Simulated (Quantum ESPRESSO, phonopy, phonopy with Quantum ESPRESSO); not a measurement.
# BeS (F-43m): phonons against volume, part 2 of 2

Aim: how the vibrations of BeS shift with volume, and the expansion that follows.

Measurements to reproduce:
- heat capacity C_P per formula unit 34.2 J/mol/K and bulk modulus 105 GPa near room temperature (given in “High-Throughput Prediction of Finite-Temperature Properties using the Quasi-Harmonic Approximation”, 2016, arXiv:1603.06924)

Quantum ESPRESSO 7.5; DFT LDA, scalar-relativistic, plane waves, GBRV ultrasoft pseudopotentials.

So far. Step 16 (Phonons, V/V0 0.985): No mode is imaginary beyond numerical noise along the path. The highest zone-centre mode (no LO–TO term) moved by +2.2 % for a volume change of -1.5 %. Step 16 (Phonons, V/V0 0.985): The time given is that of the 2 pw.x runs on displaced cells behind this step.

The database entry behind the starting cell differs from later determinations by our own check (0.1 to 0.3 % short, probably kX units), so it need not match the best structure at ambient conditions.

## Step 17: Ground state at this cell, V/V0 1.03

This step: DFT LDA, scalar-relativistic, plane waves, GBRV ultrasoft pseudopotentials (Quantum ESPRESSO 7.5).

System of this step: BeS. The structure is cubic, space group F-43m (No. 216). The conventional cell has a = 4.844 Å, b = 4.844 Å, c = 4.844 Å, α = 90.00°, β = 90.00°, γ = 90.00°. Be has 4 S at 2.10 Å nearest. S has 4 Be at 2.10 Å nearest. Farther neighbours and most contacts between anions are not listed.

The input, scf.in:

```
 &control
    calculation='scf',
    prefix='x',
    outdir='./tmp',
    pseudo_dir='./pseudo',
    tprnfor=.true.,
    tstress=.true.,
 /
 &system
    ibrav=0,
    nat=2,
    ntyp=2,
    ecutwfc=45.0,
    ecutrho=270.0,
    occupations='fixed',
    nbnd=7,
 /
 &electrons
    conv_thr=1.0d-12,
    mixing_beta=0.7,
    electron_maxstep=100,
 /
ATOMIC_SPECIES
 Be      9.0122  Be.upf
 S      32.0600  S.upf
CELL_PARAMETERS angstrom
     0.000000000    2.422117814    2.422117814
     2.422117814    0.000000000    2.422117814
     2.422117814    2.422117814    0.000000000
ATOMIC_POSITIONS crystal
 Be     0.000000000   0.000000000   0.000000000
 S      0.250000000   0.250000000   0.250000000
K_POINTS automatic
 8 8 8 0 0 0
```

Run with:

```console
OMP_NUM_THREADS=1 mpirun -n 8 pw.x -nk 8 -in scf.in > scf.out
```

Wall time 2.1 s (8 MPI ranks of Arm Neoverse V1, shared host); 16 s of CPU time.

The run ends at a pressure of -2.86 GPa.

## Step 18: Zone-centre response

The input, ph.in:

```
phonons
 &inputph
    prefix='x',
    outdir='./tmp',
    fildyn='x.dyn',
    tr2_ph=1.0d-18,
    epsil=.true.,
 /
0.000000000 0.000000000 0.000000000
```

scf.in is that of step 17.

Run with:

```console
OMP_NUM_THREADS=1 mpirun -n 8 ph.x -nk 8 -in ph.in > ph.out
```

The job ended after 22 s (8 MPI ranks).

The Born charges sum to zero within 0.0062 e; the rest is removed before use. Acoustic frequencies in this log differ from zero by the error of the sum rule, which ph.x does not impose.

## Step 19: Forces on a displaced cell

System of this step: BeS. Symmetry: Cm, No. 8, monoclinic system. The conventional cell has a = 11.866 Å, b = 6.851 Å, c = 6.851 Å, α = 90.00°, β = 125.26°, γ = 90.00°. Be has 4 S at 2.08 to 2.11 Å nearest. Nearest to Be lie 4 S at 2.10 Å. Be has 4 S at 2.10 Å nearest. Be has 4 S at 2.10 Å nearest. Farther neighbours and most contacts between anions are not listed.

The input, disp-00001.in:

```
 &control
    calculation='scf',
    prefix='x',
    outdir='./tmp',
    pseudo_dir='./pseudo',
    tprnfor=.true.,
    disk_io='none',
 /
 &system
    ibrav=0,
    nat=16,
    ntyp=2,
    ecutwfc=45.0,
    ecutrho=270.0,
    occupations='fixed',
    nbnd=42,
 /
 &electrons
    conv_thr=1.0d-11,
    mixing_beta=0.7,
    electron_maxstep=100,
 /
ATOMIC_SPECIES
 Be      9.0122  Be.upf
 S      32.0600  S.upf
CELL_PARAMETERS angstrom
     0.000000000    4.844235629    4.844235629
     4.844235629    0.000000000    4.844235629
     4.844235629    4.844235629    0.000000000
ATOMIC_POSITIONS crystal
 Be     0.002919374   0.000000000   0.000000000
 Be     0.500000000   0.000000000   0.000000000
 Be     0.000000000   0.500000000   0.000000000
 Be     0.500000000   0.500000000   0.000000000
 Be     0.000000000   0.000000000   0.500000000
 Be     0.500000000   0.000000000   0.500000000
 Be     0.000000000   0.500000000   0.500000000
 Be     0.500000000   0.500000000   0.500000000
 S      0.125000000   0.125000000   0.125000000
 S      0.625000000   0.125000000   0.125000000
 S      0.125000000   0.625000000   0.125000000
 S      0.625000000   0.625000000   0.125000000
 S      0.125000000   0.125000000   0.625000000
 S      0.625000000   0.125000000   0.625000000
 S      0.125000000   0.625000000   0.625000000
 S      0.625000000   0.625000000   0.625000000
K_POINTS automatic
 3 3 3 0 0 0
```

Run with:

```console
OMP_NUM_THREADS=1 mpirun -n 4 pw.x -nk 4 -in disp-00001.in > disp-00001.out
```

Run time: 74 s. Hardware: 4 MPI ranks.

## Step 20: Phonons, V/V0 1.03

This step: DFT LDA, scalar-relativistic, plane waves, GBRV ultrasoft pseudopotentials (phonopy with Quantum ESPRESSO 4.10.0 / 7.5).

Run time: 81 s. Hardware: 8 threads; 10 min of CPU time.

No mode is imaginary beyond numerical noise along the path. The highest zone-centre mode (no LO–TO term) moved by -4.2 % for a volume change of +3.0 %.

The time given is that of the 2 pw.x runs on displaced cells behind this step.

## Step 21: Ground state at this cell, V/V0 0.97

This step: DFT LDA, scalar-relativistic, plane waves, GBRV ultrasoft pseudopotentials (Quantum ESPRESSO 7.5).

System of this step: BeS. Symmetry: F-43m, No. 216, cubic system. The conventional cell has a = 4.748 Å, b = 4.748 Å, c = 4.748 Å, α = 90.00°, β = 90.00°, γ = 90.00°. Nearest to Be lie 4 S at 2.06 Å. Nearest to S lie 4 Be at 2.06 Å. Farther neighbours and most contacts between anions are not listed.

Changes to scf.in since step 18:

```diff
@@ -26,5 +26,5 @@
 CELL_PARAMETERS angstrom
-     0.000000000    2.422117814    2.422117814
-     2.422117814    0.000000000    2.422117814
-     2.422117814    2.422117814    0.000000000
+     0.000000000    2.374142416    2.374142416
+     2.374142416    0.000000000    2.374142416
+     2.374142416    2.374142416    0.000000000
 ATOMIC_POSITIONS crystal
```

Run with:

```console
OMP_NUM_THREADS=1 mpirun -n 8 pw.x -nk 8 -in scf.in > scf.out
```

Run time: 2 s. Hardware: 8 MPI ranks.

The run ends at a pressure of 3.28 GPa.

## Step 22: Born charges and dielectric tensor

ph.in is that of step 18.

scf.in is that of step 21.

Run with:

```console
OMP_NUM_THREADS=1 mpirun -n 8 ph.x -nk 8 -in ph.in > ph.out
```

It took 21 s on 8 MPI ranks.

ε∞:

```
5.53 0.00 0.00
0.00 5.53 0.00
0.00 0.00 5.53
```

The Born charges sum to zero within 0.0050 e; the rest is removed before use. Acoustic frequencies in this log differ from zero by the error of the sum rule, which ph.x does not impose.

## Step 23: A displaced supercell

System of this step: BeS. Symmetry: Cm, No. 8, monoclinic system. The conventional cell has a = 11.631 Å, b = 6.715 Å, c = 6.715 Å, α = 90.00°, β = 125.26°, γ = 90.00°. Nearest to Be lie 4 S at 2.04 to 2.07 Å. Be has 4 S at 2.06 Å nearest. Nearest to Be lie 4 S at 2.06 Å. Nearest to Be lie 4 S at 2.06 Å. Farther neighbours and most contacts between anions are not listed.

Changes to disp-00001.in since step 19:

```diff
@@ -26,7 +26,7 @@
 CELL_PARAMETERS angstrom
-     0.000000000    4.844235629    4.844235629
-     4.844235629    0.000000000    4.844235629
-     4.844235629    4.844235629    0.000000000
+     0.000000000    4.748284831    4.748284831
+     4.748284831    0.000000000    4.748284831
+     4.748284831    4.748284831    0.000000000
 ATOMIC_POSITIONS crystal
- Be     0.002919374   0.000000000   0.000000000
+ Be     0.002978367   0.000000000   0.000000000
  Be     0.500000000   0.000000000   0.000000000
```

Run with:

```console
OMP_NUM_THREADS=1 mpirun -n 4 pw.x -nk 4 -in disp-00001.in > disp-00001.out
```

The job ended after 69 s (4 MPI ranks; 4.6 min of CPU time).

## Step 24: Phonons, V/V0 0.97

This step: DFT LDA, scalar-relativistic, plane waves, GBRV ultrasoft pseudopotentials (phonopy with Quantum ESPRESSO 4.10.0 / 7.5).

It took 70 s on 8 threads.

No mode is imaginary beyond numerical noise along the path. The highest zone-centre mode (no LO–TO term) moved by +4.4 % for a volume change of -3.0 %.

The time given is that of the 2 pw.x runs on displaced cells behind this step.

## Step 25: Self-consistent run, V/V0 1.05

This step: DFT LDA, scalar-relativistic, plane waves, GBRV ultrasoft pseudopotentials (Quantum ESPRESSO 7.5).

System of this step: BeS. The structure is cubic, space group F-43m (No. 216). The conventional cell has a = 4.875 Å, b = 4.875 Å, c = 4.875 Å, α = 90.00°, β = 90.00°, γ = 90.00°. Nearest to Be lie 4 S at 2.11 Å. Nearest to S lie 4 Be at 2.11 Å. Farther neighbours and most contacts between anions are not listed.

Changes to scf.in since step 22:

```diff
@@ -26,5 +26,5 @@
 CELL_PARAMETERS angstrom
-     0.000000000    2.374142416    2.374142416
-     2.374142416    0.000000000    2.374142416
-     2.374142416    2.374142416    0.000000000
+     0.000000000    2.437694563    2.437694563
+     2.437694563    0.000000000    2.437694563
+     2.437694563    2.437694563    0.000000000
 ATOMIC_POSITIONS crystal
```

Run with:

```console
OMP_NUM_THREADS=1 mpirun -n 8 pw.x -nk 8 -in scf.in > scf.out
```

It took 2.1 s on 8 MPI ranks.

The run ends at a pressure of -4.55 GPa.

## Step 26: Zone-centre response

ph.in is that of step 22.

scf.in is that of step 25.

Run with:

```console
OMP_NUM_THREADS=1 mpirun -n 8 ph.x -nk 8 -in ph.in > ph.out
```

Wall time 22 s (8 MPI ranks); 3 min of CPU time.

ε∞:

```
5.38 0.00 0.00
0.00 5.38 0.00
0.00 0.00 5.38
```

The Born charges sum to zero within 0.0064 e; the rest is removed before use. Acoustic frequencies in this log differ from zero by the error of the sum rule, which ph.x does not impose.

## Step 27: Forces on a displaced cell

System of this step: BeS. The structure is monoclinic, space group Cm (No. 8). Conventional cell: a = 11.942 Å, b = 6.895 Å, c = 6.895 Å, α = 90.00°, β = 125.26°, γ = 90.00°. Nearest to Be lie 4 S at 2.09 to 2.13 Å. Nearest to Be lie 4 S at 2.11 Å. Nearest to Be lie 4 S at 2.11 Å. Farther neighbours and most contacts between anions are not listed.

Changes to disp-00001.in since step 23:

```diff
@@ -26,7 +26,7 @@
 CELL_PARAMETERS angstrom
-     0.000000000    4.748284831    4.748284831
-     4.748284831    0.000000000    4.748284831
-     4.748284831    4.748284831    0.000000000
+     0.000000000    4.875389126    4.875389126
+     4.875389126    0.000000000    4.875389126
+     4.875389126    4.875389126    0.000000000
 ATOMIC_POSITIONS crystal
- Be     0.002978367   0.000000000   0.000000000
+ Be     0.002900719   0.000000000   0.000000000
  Be     0.500000000   0.000000000   0.000000000
```

Run with:

```console
OMP_NUM_THREADS=1 mpirun -n 4 pw.x -nk 4 -in disp-00001.in > disp-00001.out
```

It took 82 s on 4 MPI ranks; 5.4 min of CPU time.

## Step 28: Lattice dynamics at this volume, V/V0 1.05

This step: DFT LDA, scalar-relativistic, plane waves, GBRV ultrasoft pseudopotentials (phonopy with Quantum ESPRESSO 4.10.0 / 7.5).

Run time: 86 s. Hardware: 8 threads; 11 min of CPU time.

Phonopy, LO-TO term from ph.x's tensors. The phonon branches at the labelled points (cm⁻¹):

| point | branch 1 | branch 2 | branch 3 | branch 4 | branch 5 | branch 6 |
| --- | --- | --- | --- | --- | --- | --- |
| Γ | 0 | 0 | 0 | 553 | 553 | 650 |
| halfway | 155 | 155 | 251 | 526 | 526 | 648 |
| X | 232 | 232 | 358 | 494 | 494 | 644 |
| halfway | 227 | 251 | 351 | 497 | 501 | 632 |
| U | 215 | 286 | 334 | 507 | 522 | 604 |
| jump to K | 215 | 286 | 334 | 507 | 522 | 604 |
| halfway | 132 | 190 | 259 | 539 | 542 | 616 |
| Γ | 0 | 0 | 0 | 553 | 553 | 650 |
| halfway | 114 | 114 | 244 | 543 | 543 | 628 |
| L | 164 | 164 | 357 | 532 | 532 | 598 |
| halfway | 195 | 244 | 341 | 518 | 549 | 579 |
| W | 260 | 265 | 327 | 499 | 556 | 575 |
| halfway | 246 | 247 | 345 | 497 | 513 | 621 |
| X | 232 | 232 | 358 | 494 | 494 | 644 |

No mode is imaginary beyond numerical noise along the path. The highest zone-centre mode (no LO–TO term) moved by -6.8 % for a volume change of +5.0 %.

The time given is that of the 2 pw.x runs on displaced cells behind this step.

## Step 29: Mode Grüneisen parameters

This step: DFT LDA, scalar-relativistic, plane waves, GBRV ultrasoft pseudopotentials (phonopy 4.10.0).

This step gave:

```
share of modes with a negative Grüneisen parameter : 0.206
```

Mean Grüneisen, by row:

| T (K) | heat-capacity-weighted mean | root mean square |
| --- | --- | --- |
| 50 | -0.062 | 0.329 |
| 100 | 0.142 | 0.53 |
| 200 | 0.538 | 0.889 |
| 300 | 0.703 | 1.011 |
| 500 | 0.803 | 1.078 |
| 800 | 0.839 | 1.101 |

Table of mean mode Grueneisen parameter by wavenumber:

| wavenumber (cm⁻¹) | mean mode Grueneisen parameter |
| --- | --- |
| 11 | - |
| 34 | -0.226 |
| 57 | 0.00487 |
| 80 | -0.131 |
| 102 | -0.125 |
| 125 | -0.0893 |
| 148 | -0.106 |
| 170 | -0.14 |
| 193 | -0.112 |
| 216 | -0.0158 |
| 239 | 0.158 |
| 261 | 0.298 |
| 284 | 0.395 |
| 307 | 0.965 |
| 330 | 0.984 |
| 352 | 1.01 |
| 375 | 1.01 |
| 398 | - |
| 420 | - |
| 443 | - |
| 466 | - |
| 489 | - |
| 511 | - |
| 534 | 1.83 |
| 557 | 1.71 |
| 580 | 1.52 |
| 602 | 1.4 |
| 625 | 1.25 |
| 648 | 1.09 |
| 670 | 1.01 |

Volume series, by row:

| V/V0 | V (Å³/atom) | pressure (GPa) | E - E0 (meV/atom) | gap (eV) | zero-point energy (meV/atom) | lowest on the path (cm⁻¹) | highest at Gamma without the LO-TO term (cm⁻¹) |
| --- | --- | --- | --- | --- | --- | --- | --- |
| 0.97 | 13.38 | 3.282 | 4.222 | 2.753 | 80.32 | 0 | 619.9 |
| 0.985 | 13.59 | 1.577 | 1.048 | 2.789 | 78.95 | 0 | 606.8 |
| 1 | 13.8 | -0.011 | 0 | 2.824 | 77.61 | 0 | 593.9 |
| 1.015 | 14 | -1.488 | 0.929 | 2.857 | 76.31 | 0 | 581.4 |
| 1.03 | 14.21 | -2.864 | 3.7 | 2.889 | 75.02 | 0 | 569.2 |
| 1.05 | 14.49 | -4.551 | 10.03 | 2.929 | 73.34 | 0 | 553.3 |

The optical frequency at Gamma without the LO-TO term, mode 4 by V/V0:

| V/V0 | optical frequency at Gamma without the LO-TO term, mode 4 (cm⁻¹) |
| --- | --- |
| 0.9700 | 620 |
| 0.9850 | 607 |
| 1.0000 | 594 |
| 1.0150 | 581 |
| 1.0300 | 569 |
| 1.0500 | 553 |

Grüneisen at points, by row:

| point | branch | frequency (cm⁻¹) | mode Grüneisen parameter |
| --- | --- | --- | --- |
| Γ | 4 | 593.9 | 1.42 |
| Γ | 6 | 681.1 | 0.97 |
| X | 1 | 229 | -0.29 |
| X | 3 | 377.2 | 1.08 |
| X | 4 | 542.1 | 1.85 |
| X | 6 | 675.1 | 0.97 |
| U | 1 | 212.2 | -0.3 |
| U | 2 | 287.8 | 0.1 |
| U | 3 | 352.7 | 1.11 |
| U | 4 | 554.1 | 1.76 |
| U | 5 | 564.5 | 1.56 |
| U | 6 | 639.1 | 1.18 |
| K | 1 | 212.2 | -0.3 |
| K | 2 | 287.8 | 0.1 |
| K | 3 | 352.7 | 1.11 |
| K | 4 | 554.1 | 1.76 |
| K | 5 | 564.5 | 1.56 |
| K | 6 | 639.1 | 1.18 |
| L | 1 | 161.7 | -0.33 |
| L | 3 | 374.5 | 0.95 |
| L | 4 | 576.5 | 1.59 |
| L | 6 | 630.9 | 1.11 |
| W | 1 | 262.1 | 0.07 |
| W | 2 | 265.2 | -0.05 |
| W | 3 | 346.4 | 1.15 |
| W | 4 | 547.7 | 1.83 |
| W | 5 | 590.8 | 1.22 |
| W | 6 | 617.2 | 1.42 |

## Step 30: Quasi-harmonic fit by phonopy

This step gave:

| Quantity | Value |
| --- | --- |
| volume expansion coefficient at 300 K | 15.74 1e-6/K |
| isothermal bulk modulus at 300 K | 97.99 GPa |
| C_P at 300 K | 17.90 J/mol-atom/K |
| Grüneisen parameter at 300 K | 0.727 |

Table of energy (each curve on its own zero) by volume; values in meV/atom:

| volume (Å³/atom) | static | F at 0 K | F at 300 K | F at 900 K |
| --- | --- | --- | --- | --- |
| 13.382 | 4.22 | 7.62 | 8.16 | 12.4 |
| 13.589 | 1.05 | 3.07 | 3.42 | 6.06 |
| 13.796 | 0 | 0.69 | 0.83 | 1.82 |
| 14.003 | 0.93 | 0.31 | 0.23 | -0.47 |
| 14.210 | 3.7 | 1.79 | 1.48 | -0.94 |
| 14.486 | 10.0 | 6.45 | 5.81 | 1.04 |

Phonopy-qha, vinet fit of F(V) at each temperature; no electronic free energy. Qha vinet, by row:

| T (K) | fitted volume (Å³/atom) | alpha_V (1e-6/K) | B_T (GPa) | C_P (J/mol-atom/K) | Grueneisen |
| --- | --- | --- | --- | --- | --- |
| 100 | 13.94 | 1.27 | 99.39 | 5.594 | 0.1878 |
| 150 | 13.94 | 4.69 | 99.21 | 9.64 | 0.4043 |
| 200 | 13.95 | 8.91 | 98.88 | 13.11 | 0.5645 |
| 250 | 13.95 | 12.71 | 98.47 | 15.85 | 0.6648 |
| 300 | 13.96 | 15.74 | 97.99 | 17.9 | 0.7271 |
| 350 | 13.98 | 18.08 | 97.47 | 19.42 | 0.7676 |
| 400 | 13.99 | 19.89 | 96.93 | 20.55 | 0.7952 |
| 450 | 14 | 21.3 | 96.37 | 21.41 | 0.815 |
| 500 | 14.02 | 22.44 | 95.8 | 22.08 | 0.8298 |
| 550 | 14.04 | 23.38 | 95.22 | 22.61 | 0.8413 |
| 600 | 14.05 | 24.16 | 94.63 | 23.03 | 0.8505 |
| 650 | 14.07 | 24.83 | 94.04 | 23.38 | 0.8582 |
| 700 | 14.09 | 25.42 | 93.44 | 23.66 | 0.8647 |
| 750 | 14.1 | 25.95 | 92.83 | 23.91 | 0.8703 |
| 800 | 14.12 | 26.42 | 92.22 | 24.12 | 0.8754 |
| 850 | 14.14 | 26.86 | 91.61 | 24.3 | 0.8799 |

The volume expansion coefficient, phonopy-qha, Vinet by temperature:

| temperature (K) | volume expansion coefficient, phonopy-qha, Vinet (1e-6/K) |
| --- | --- |
| 75 | 0.35 |
| 100 | 1.27 |
| 125 | 2.77 |
| 150 | 4.69 |
| 175 | 6.8 |
| 200 | 8.91 |
| 225 | 10.9 |
| 250 | 12.7 |
| 275 | 14.3 |
| 300 | 15.7 |
| 325 | 17.0 |
| 350 | 18.1 |
| 375 | 19.0 |
| 400 | 19.9 |
| 425 | 20.6 |
| 450 | 21.3 |
| 475 | 21.9 |
| 500 | 22.4 |
| 525 | 22.9 |
| 550 | 23.4 |
| 575 | 23.8 |
| 600 | 24.2 |
| 625 | 24.5 |
| 650 | 24.8 |
| 675 | 25.1 |
| 700 | 25.4 |
| 725 | 25.7 |
| 750 | 25.9 |
| 775 | 26.2 |
| 800 | 26.4 |
| 825 | 26.6 |
| 850 | 26.9 |
| 875 | 27.1 |

The fit gives a volume expansion of 15.7 × 10⁻⁶/K at 300 K.

## Step 31: Outcome

```yaml
volume_expansion_coefficient_at_300_k: 15.74 1e-6/K
isothermal_bulk_modulus_at_300_k: 97.99 GPa
c_p_at_300_k: 17.90 J/mol-atom/K
grueneisen_parameter_at_300_k: 0.727
mean_mode_grueneisen_parameter_at_300_k: 0.703
```

**Reading.** Near room temperature BeS expands by 15.7 × 10⁻⁶/K in volume by LDA, with C_P = 17.9 J/(mol K) per mole of atoms and B_T = 98.0 GPa. The q-mesh is coarse, and the expansion can converge slowly with it. C_P at room temperature is 72 % of the classical 3R an atom, so the stiffest modes are still partly frozen out. A measured bulk modulus near room temperature is 105 GPa (arXiv:1603.06924); the calculated 98.0 GPa differs by -7 %. The table does not say whether its value is isothermal or adiabatic. A measured heat capacity per formula unit near room temperature is 34.2 J/mol/K (arXiv:1603.06924); the calculated 35.8 J/mol/K differs by +5 %. The heat-capacity-weighted Grüneisen parameter goes from -0.062 at 50 K to 0.839 at 800 K; 21 % of the modes stiffen on expansion. Weighting γ by the density of states and each mode's heat capacity at 300 K, the lowest third of the frequency range (cuts at 230 and 460 cm⁻¹) pulls the cell inward, while the rest pushes it outward. Among the labelled points γ is largest for branch 4 at X (542 cm⁻¹, 1.9) and most negative for branch 1 at L (162 cm⁻¹, -0.33). The supercell is small: only its own wavevectors are exact, and branches between them are interpolated and can be misplaced.

[Logs are printed without paths, hosts, clocks, repeated set-up lines and the standing remarks that a program may print on its own settings, such as how far it seeks lower states.]

[Hosts, paths, dates, database ids (printed as entryN), source tags and the programs' standing remarks are cut or masked in the printed files.]

[A step with changed settings may run another functional than the one named; its input shows which.]

[Of the runs on displaced cells, only some may be shown.]
